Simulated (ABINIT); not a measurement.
Two runs on LiBH4 (F-43m).

Symmetry: F-43m, No. 216, cubic system. Conventional cell: a = 5.711 Å, b = 5.711 Å, c = 5.711 Å, α = 90.00°, β = 90.00°, γ = 90.00°. Nearest to Li lie 12 H at 2.37 Å. Nearest to B lie 4 H at 1.22 Å. Nearest to H lie 1 B at 1.22 Å. Farther neighbours are not listed.

```xyz
6
Lattice="0.0000 2.8553 2.8553 2.8553 0.0000 2.8553 2.8553 2.8553 0.0000" Properties=species:S:1:pos:R:3 pbc="T T T"
Li    0.0000    0.0000    0.0000
B     2.8553    2.8553    2.8553
H     2.1517    2.1517    2.1517
H     2.1517    3.5589    3.5589
H     3.5589    3.5589    2.1517
H     3.5589    2.1517    3.5589
```

The cell and positions are those that the Materials Project relaxed with its own functionals (PBE, PBE+U or r2SCAN), kept fixed.

The first (ABINIT, G0W0 on PBEsol, norm-conserving files, 4×4×4 mesh, 61 bands, screening to 130.6 eV, Godby-Needs plasmon pole) moved the gap on the mesh from 5.99 eV to 8.45 eV.

Q: What gap does the second give (ABINIT, evGW0 on PBEsol, norm-conserving files, 4×4×4 mesh, 61 bands, screening to 130.6 eV, Godby-Needs plasmon pole, carried to self-consistency)?

8.83 eV, that is +0.38 eV from the first. Updating the levels in G widens the gap a little.

The 4×4×4 mesh is coarse for this cell, which bears on the long-range parts of exchange and screening.

Wall times in the study that this comes from, which may hold more runs than are used here (ABINIT, PBEsol, LiBH4, 6 atoms, cutoff 34 Ha), all on 4 MPI ranks of Arm Neoverse N1, shared host:

| run | k-mesh | bands | screening cutoff | frequencies | runs | wall time |
| --- | --- | --- | --- | --- | --- | --- |
| SCF | 6×6×6 | – | – | – | 1 | 13 s |
| states at fixed density | 4×4×4 | 67 | – | – | 1 | 20 s |
| screening | 4×4×4 | 61 | 4.8 Ha | plasmon pole | 1 | 14 s |
| G0W0 self-energy | 4×4×4 | 61 | 4.8 Ha | plasmon pole | 1 | 9.4 s |
| evGW0 self-energy, one cycle | 4×4×4 | 61 | 4.8 Ha | plasmon pole | 3 | 94 to 95 s each |

Each time is that of one step. Some steps read the files of earlier runs, which need not all be listed here.

[Paths, hosts, dates, memory and timing lines, banners, echoed tables and standing remarks are left out of the program output.]

[Logs are printed without paths, hosts, clocks, repeated set-up lines and the standing remarks that a program may print on its own settings, such as how far it seeks lower states.]

[Runs of the session that timed out or met a known fault of the program may be left out.]

[Hosts, paths, dates, database ids (printed as entryN), source tags and the programs' standing remarks are cut or masked in the printed files.]

[G0W0 gaps are taken among the corrected bands and points alone; a level outside them can change the order at an edge.]

[Where the unnamed code stands beside ABINIT at settings called matched, ABINIT's density can come from a denser mesh and the files from another edition; pairs whose starting gaps differed by over 0.03 eV were left out, so agreement reads better than it is.]
